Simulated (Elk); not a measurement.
# Magnetic state of CaMn2As2 from several starts, part 2 of 3

Does CaMn2As2 prefer parallel or opposed moments, or none?

Elk 11.2.3 (patched build); PBE; all-electron APW+lo, Dirac cores, scalar-relativistic bands.

So far, largest spin moment in the muffin-tin sphere (μB): step 2 (run 1 (ferro ++)) 2.56.

## 3. Order 2, typed as antiferro +-

Reversing part of the moments tests the sign of the couplings between them.

elk.in reads:

```
tasks
  0

xctype
  20

rgkmax
  7.0

nempty
  8

swidth
  0.003675

reducebf
  0.5

epsengy
  1e-05

maxscl
  100

lmaxi
  3

spinpol
  .true.

sppath
  './'

avec
  7.55954268301 0.00000000000 0.00000000000
  -3.77977134160 6.54675600446 0.00000000000
  0.00000000000 0.00000000000 13.21964524523

atoms
  3
  'Ca.in'
  1
  0.0000000000 0.0000000000 0.0000000000   0.000000 0.000000 0.000000
  'Mn.in'
  2
  0.3333333300 0.6666666700 0.6158690000   0.000000 0.000000 -0.175000
  0.6666666700 0.3333333300 0.3841310000   0.000000 0.000000 0.175000
  'As.in'
  2
  0.6666666700 0.3333333300 0.7290990000   0.000000 0.000000 0.000000
  0.3333333300 0.6666666700 0.2709010000   0.000000 0.000000 0.000000

ngridk
  10 10 6
```

Started as:

```console
OMP_NUM_THREADS=4 elk
```

Numbers of over 12 decimals in the logs are rounded to 6 here.

The program printed:

```text
Warning(init1): few empty states an atom for a second variation :    8.000000000
 they are its basis, with spin, DFT+U, afieldc (12 by default), in Hartree-Fock and RDMFT; 30 and more for pressures
Warning(gndstate): core states of species 3 leak from the muffin-tin :   0.3493879116E-03

--- INFO.OUT ---
┌─────────────────────────┐
│ Elk code version 11.2.3 │
└─────────────────────────┘

All units are atomic (Hartree, Bohr, etc.)

┌─────────────────────────────────────────────────┐
│ Ground-state run starting from atomic densities │
└─────────────────────────────────────────────────┘

Lattice vectors :
   7.559542683       0.000000000       0.000000000
  -3.779771342       6.546756004       0.000000000
   0.000000000       0.000000000       13.21964525

Species : 1 (Ca)
 parameters loaded from : Ca.in
 name : calcium
 nuclear charge    :   -20.00000000
 electronic charge :    20.00000000
 atomic mass :    73057.72475
 muffin-tin radius :    2.400000000
 number of radial points in muffin-tin :    993
 inner part over the whole radius :   0.9970789793E-02
 number on inner part of muffin-tin    :    698
 approximate nuclear radius :   0.6614485811E-04
 number of mesh points to nuclear radius :    321
 atomic positions (lattice), magnetic fields (Cartesian) :
  1 :   0.00000000  0.00000000  0.00000000    0.00000000  0.00000000  0.00000000

Species : 2 (Mn)
 parameters loaded from : Mn.in
 name : manganese
 nuclear charge    :   -25.00000000
 electronic charge :    25.00000000
 atomic mass :    100145.9370
 muffin-tin radius :    2.255177290
 number of radial points in muffin-tin :    993
 inner part over the whole radius :   0.9980764890E-02
 number on inner part of muffin-tin    :    699
 approximate nuclear radius :   0.7074591925E-04
 number of mesh points to nuclear radius :    331
 atomic positions (lattice), magnetic fields (Cartesian) :
  1 :   0.33333333 -0.33333333 -0.38413100    0.00000000  0.00000000 -0.17500000
  2 :  -0.33333333  0.33333333  0.38413100    0.00000000  0.00000000  0.17500000

Species : 3 (As)
 parameters loaded from : As.in
 name : arsenic
 nuclear charge    :   -33.00000000
 electronic charge :    33.00000000
 atomic mass :    136573.7220
 muffin-tin radius :    2.255177290
 number of radial points in muffin-tin :    993
 inner part over the whole radius :   0.9886192923E-02
 number on inner part of muffin-tin    :    701
 approximate nuclear radius :   0.7712558785E-04
 number of mesh points to nuclear radius :    343
 atomic positions (lattice), magnetic fields (Cartesian) :
  1 :  -0.33333333  0.33333333 -0.27090100    0.00000000  0.00000000  0.00000000
  2 :   0.33333333 -0.33333333  0.27090100    0.00000000  0.00000000  0.00000000

Total number of atoms per unit cell :    5
Total muffin-tin volume :    250.0780833
 ratio of muffin-tin to unit cell volume :   0.3822382574

Spin treatment :
 spin-polarised
 global magnetic field (Cartesian) :    0.000000000       0.000000000       0.000000000
 collinear magnetisation in z-direction

Number of Bravais lattice symmetries :   24
Number of crystal symmetries         :   12
Crystal has inversion symmetry
Real symmetric eigensolver will be used

k-point grid :     10    10     6
k-point offset :    0.000000000       0.000000000       0.000000000
k-point set is reduced with full crystal symmetry group
Total number of k-points :       72

Muffin-tin radius times maximum |G+k| :    7.000000000
 using average radius
Maximum |G+k| for APW functions       :    3.064608292
Maximum (1/2)|G+k|²                   :    4.695911992
Maximum |G| for potential and density :    12.00000000
Constant for pseudocharge density :    7
 order of it for each species :   14  14  14
 order of it for pair densities of each species (exact exchange by exxq0 0: 14) :   11   9   9
Radial integration step length :    1

G-vector grid sizes :     30    30    54
Number of G-vectors :    19113

Maximum angular momentum used for
 APW functions            :    8
 outer part of muffin-tin :    6
 inner part of muffin-tin :    3

Number of empty states         :     40
Total number of valence states :    152
Total number of core states    :     66

Third-order local-orbitals added for an l without core states : T
Total number of local-orbitals :     94

Exchange-correlation functional :     20     0     0
 Perdew-Burke-Ernzerhof, Phys. Rev. Lett. 77, 3865 (1996)
 gradient requirement :    1
 generalised gradient approximation (GGA)

Smearing type :    3
 Fermi-Dirac
Smearing width :   0.3675000000E-02
Effective electronic temperature (K) :    1160.473216

Mixing type :    3
 Broyden mixing, J. Phys. A: Math. Gen. 17, L317 (1984)

Kohn-Sham potential initialised from atomic data

┌──────────────────────────────┐
│ Self-consistent loop started │
└──────────────────────────────┘

┌─────────────────┐
│ Loop number : 1 │
└─────────────────┘

Energies :
 Fermi                       :     0.132973
 sum of occupied eigenvalues :     -4365.0091175002
 electron kinetic            :      7657.4137655599
 core electron kinetic       :      7009.7573738533
 Coulomb                     :     -14869.386885793
 Coulomb potential           :     -11601.279454269
 nuclear-nuclear             :     -990.21591542417
 electron-nuclear            :     -16183.110533285
 Hartree                     :      2303.9395629155
 Madelung                    :     -9068.7471586590
 xc potential                :     -420.89137536616
 xc effective B-field        :    -0.272114
 external B-field            :      0.000000
 exchange                    :     -302.64320473658
 correlation                 :     -6.343587
 electron entropic           :    -0.44485142523759E-02
 total energy                :     -7520.9643603184
 (external B-field energy excluded from total)

Density of states at Fermi energy :    102.8049791
 (states/Hartree/unit cell)

Estimated indirect band gap :   0.1339460432E-02
 from k-point 5 to k-point 6
Estimated direct band gap   :   0.1644540518E-01
 at k-point 4

Charges :
 core                        :    66.00000000
 valence                     :    70.00000000
 interstitial                :    7.906044664
 muffin-tins (core leakage)
  species : 1 (Ca)
   atom 1                    :    18.13138787     ( -0.1988742522E-06)
  species : 2 (Mn)
   atom 1                    :    23.78756331     ( -0.2210928152E-06)
   atom 2                    :    23.78756331     ( -0.2210928152E-06)
  species : 3 (As)
   atom 1                    :    31.19372042     (  0.3561161363E-03)
   atom 2                    :    31.19372042     (  0.3561161363E-03)
 total in muffin-tins        :    128.0939553
 total calculated charge     :    135.9988266
 total charge                :    136.0000000
 error                       :   0.1173361640E-02

Moments :
 interstitial                :   0.6027245570E-16
 muffin-tins
  species : 1 (Ca)
   atom 1                    :  -0.1147427873E-21
  species : 2 (Mn)
   atom 1                    :    2.660839553
   atom 2                    :   -2.660839553
  species : 3 (As)
   atom 1                    :  -0.1269104060E-01
   atom 2                    :   0.1269104060E-01
 total in muffin-tins        :    0.000000000
 total moment                :   0.6027245570E-16

[... earlier loops left out ...]

┌──────────────────┐
│ Loop number : 22 │
└──────────────────┘

Energies :
 Fermi                       :     0.249348
 sum of occupied eigenvalues :     -4351.3129847342
 electron kinetic            :      7656.1717499834
 core electron kinetic       :      7009.3436404859
 Coulomb                     :     -14867.396143772
 Coulomb potential           :     -11606.365524340
 nuclear-nuclear             :     -990.21591542417
 electron-nuclear            :     -16173.878134448
 Hartree                     :      2296.6979061004
 Madelung                    :     -9064.2133816020
 xc potential                :     -400.71672186292
 xc effective B-field        :    -0.402488
 external B-field            :      0.000000
 exchange                    :     -302.41947705353
 correlation                 :     -6.333676
 electron entropic           :    -0.31187785995387E-02
 total energy                :     -7519.9806652829
 (external B-field energy excluded from total)

Density of states at Fermi energy :    69.94115026
 (states/Hartree/unit cell)

Estimated indirect band gap :   0.4302154291E-03
 from k-point 4 to k-point 9
Estimated direct band gap   :   0.4623765747E-02
 at k-point 38

Charges :
 core                        :    66.00000000
 valence                     :    70.00000000
 interstitial                :    8.231199111
 muffin-tins (core leakage)
  species : 1 (Ca)
   atom 1                    :    18.19409579     ( -0.1987624749E-06)
  species : 2 (Mn)
   atom 1                    :    23.51643671     ( -0.2210932468E-06)
   atom 2                    :    23.51643671     ( -0.2210932468E-06)
  species : 3 (As)
   atom 1                    :    31.27091584     (  0.3493879116E-03)
   atom 2                    :    31.27091584     (  0.3493879116E-03)
 total in muffin-tins        :    127.7688009
 total calculated charge     :    135.9988678
 total charge                :    136.0000000
 error                       :   0.1132241730E-02

Moments :
 interstitial                :  -0.7766216176E-16
 muffin-tins
  species : 1 (Ca)
   atom 1                    :   0.2692529476E-22
  species : 2 (Mn)
   atom 1                    :    3.223413456
   atom 2                    :   -3.223413456
  species : 3 (As)
   atom 1                    :  -0.1237111533E-01
   atom 2                    :   0.1237111533E-01
 total in muffin-tins        :    0.000000000
 total moment                :  -0.7766216176E-16

┌──────────────────────────────┐
│ Self-consistent loop stopped │
└──────────────────────────────┘

Warning : core states of species 3 leak from the muffin-tin :   0.3493879116E-03

Wrote STATE.OUT
```

Elapsed: 8.1 min, on 4 threads of Arm Neoverse V1, shared host; peak memory 0.6 GiB; 32 min of CPU time.

Spin moment in the muffin-tin sphere by atom:

| atom | spin moment in the muffin-tin sphere (μB) |
| --- | --- |
| Ca1 | 0.00 |
| Mn2 | 3.22 |
| Mn3 | -3.22 |
| As4 | -0.01 |
| As5 | 0.01 |

Numbers from this step:

```
density of states at the Fermi level : 2.570 states/eV/cell
moment between the spheres           : 0 μB
magnetization                        : 0 μB
final state                          : antiferromagnetic
```

It lies 192 meV a seeded atom under the first start, and its largest moment is 3.22 μB against 2.56 μB.

## 4. Order 3, typed as no spin polarisation

A run without seeds gives the energy of the state without moments.

Changes to elk.in since step 3:

```diff
@@ -15,5 +15,2 @@
 
-reducebf
-  0.5
-
 epsengy
@@ -26,5 +23,2 @@
   3
-
-spinpol
-  .true.
 
@@ -45,4 +39,4 @@
   2
-  0.3333333300 0.6666666700 0.6158690000   0.000000 0.000000 -0.175000
-  0.6666666700 0.3333333300 0.3841310000   0.000000 0.000000 0.175000
+  0.3333333300 0.6666666700 0.6158690000   0.000000 0.000000 0.000000
+  0.6666666700 0.3333333300 0.3841310000   0.000000 0.000000 0.000000
   'As.in'
```

Started as:

```console
OMP_NUM_THREADS=4 elk
```

The program printed:

```text
Warning(gndstate): core states of species 3 leak from the muffin-tin :   0.3469928247E-03

--- INFO.OUT ---
┌─────────────────────────┐
│ Elk code version 11.2.3 │
└─────────────────────────┘

All units are atomic (Hartree, Bohr, etc.)

┌─────────────────────────────────────────────────┐
│ Ground-state run starting from atomic densities │
└─────────────────────────────────────────────────┘

Lattice vectors :
   7.559542683       0.000000000       0.000000000
  -3.779771342       6.546756004       0.000000000
[...]
atom 2                    :    23.55439776     ( -0.2210933854E-06)
  species : 3 (As)
   atom 1                    :    31.21103716     (  0.3469928247E-03)
   atom 2                    :    31.21103716     (  0.3469928247E-03)
 total in muffin-tins        :    127.7253643
 total calculated charge     :    135.9988389
 total charge                :    136.0000000
 error                       :   0.1161115422E-02

┌──────────────────────────────┐
│ Self-consistent loop stopped │
└──────────────────────────────┘

Warning : core states of species 3 leak from the muffin-tin :   0.3469928247E-03

Wrote STATE.OUT

[key lines of the parts left out:]
total energy                :     -7519.9360998819
```

The job ended after 62 s (4 threads; peak memory 0.21 GiB).

Numbers from this step:

```yaml
density_of_states_at_the_fermi_level: 8.264 states/eV/cell
final_state: non-magnetic (no spin polarisation)
```

It lies 414 meV a seeded atom over the first start.

## 5. The states side by side

These are free energies at a smearing of 0.1 eV, so its entropy term is in the differences. They are divided by the number of seeded atoms, so that cells of unlike size compare.

Orders:

| start | final state | typed order kept | energy over the lowest (meV a seeded atom) | largest sphere moment (μB) | net moment (μB a primitive cell) | DOS at the Fermi level (states/eV a primitive cell) | mesh matched | CPU time (s) |
| --- | --- | --- | --- | --- | --- | --- | --- | --- |
| ferro ++ | ferromagnetic | yes | 192.2 | 2.563 | 5.225 | 3.708 | yes | 1996 |
| antiferro +- | antiferromagnetic | yes | 0 | 3.223 | 0 | 2.57 | yes | 1897 |
| no spin polarisation | non-magnetic | - | 606.3 | 0 | 0 | 8.264 | yes | 239 |

(Continued in part 3 of 3.)

[Logs and program files are shortened in this print: banners, set-up blocks, solver, clock and traceback lines can be left out without a mark of their own.]

[Logs are printed without paths, hosts, clocks, repeated set-up lines and the standing remarks that a program may print on its own settings, such as how far it seeks lower states.]

[Hosts, paths, dates, database ids (printed as entryN), source tags and the programs' standing remarks are cut or masked in the printed files.]

[Where a cell is said to come from a database of computed structures, the database is the Materials Project.]
